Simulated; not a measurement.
# Monolayer HfNCl in a field along the normal: induced dipole (PBEsol)

A gate puts a field across monolayer HfNCl. How large is the induced dipole, and what happens to the gap?

All values are computed: unnamed code, PBEsol, plane waves, no spin–orbit coupling; sawtooth field with a dipole correction, atoms held at their zero-field places, cell area 11 Å². The field is the one in the vacuum. Energy changes count from the zero-field run.

| field (V/Å) | dipole (e·Å) | energy change (meV) | gap on the path (eV) |
| --- | --- | --- | --- |
| 0.05 | 0.021 | -0.5 | 2.33 |
| 0.1 | ? | ? | ? |
| 0.2 | 0.085 | -8.5 | 2.33 |
| 0.3 | 0.127 | -19.1 | 2.33 |
| 0.4 | 0.170 | -33.9 | 2.33 |

**Fit.** A least-squares line through the shown values, as rounded, is dipole = 0.000 + 0.425 × field (V/Å); it misses them by 0.001 e·Å at most. The fit misses the rows by 0.000 e·Å on average, and their plain mean by 0.048 e·Å, so the fit does better. The slope is the electronic polarisability of the cell, α = 0.425 e·Å²/V. It also sets the energy, −αF²/2 for a sheet without a dipole of its own: -34.0 meV at 0.4 V/Å. From the weakest to the strongest field the gap on the path changes by +0.00 eV.

**The withheld row.** The prediction is 0.000 + 0.425 × (0.1) = 0.043 e·Å. The run gave dipole 0.042 e·Å, energy change -2.1 meV, gap on the path 2.33 eV. The miss in dipole is -0.001 e·Å, within the scatter of the fitted rows. The mean of the shown rows would have missed by -0.059 e·Å.

Ions don't move, so the lattice part of the screening is missing; semilocal functionals overestimate polarisabilities somewhat.

Measured cost of this study's runs, whether or not they are used above (HfNCl, 6 atoms, cutoff 420 eV), all on 4 threads of Arm Neoverse V2, shared host:

| run | level | k-mesh | runs | wall time |
| --- | --- | --- | --- | --- |
| relaxation of atoms | PBEsol+D3(BJ) | 6×6×1 | 1 | 4 s |
| SCF, states at listed k-points and DOS | PBEsol | 12×12×1 | 1 | 7.7 s |
| SCF and bands | PBEsol | 12×12×1 | 5 | 16 to 18 s each |
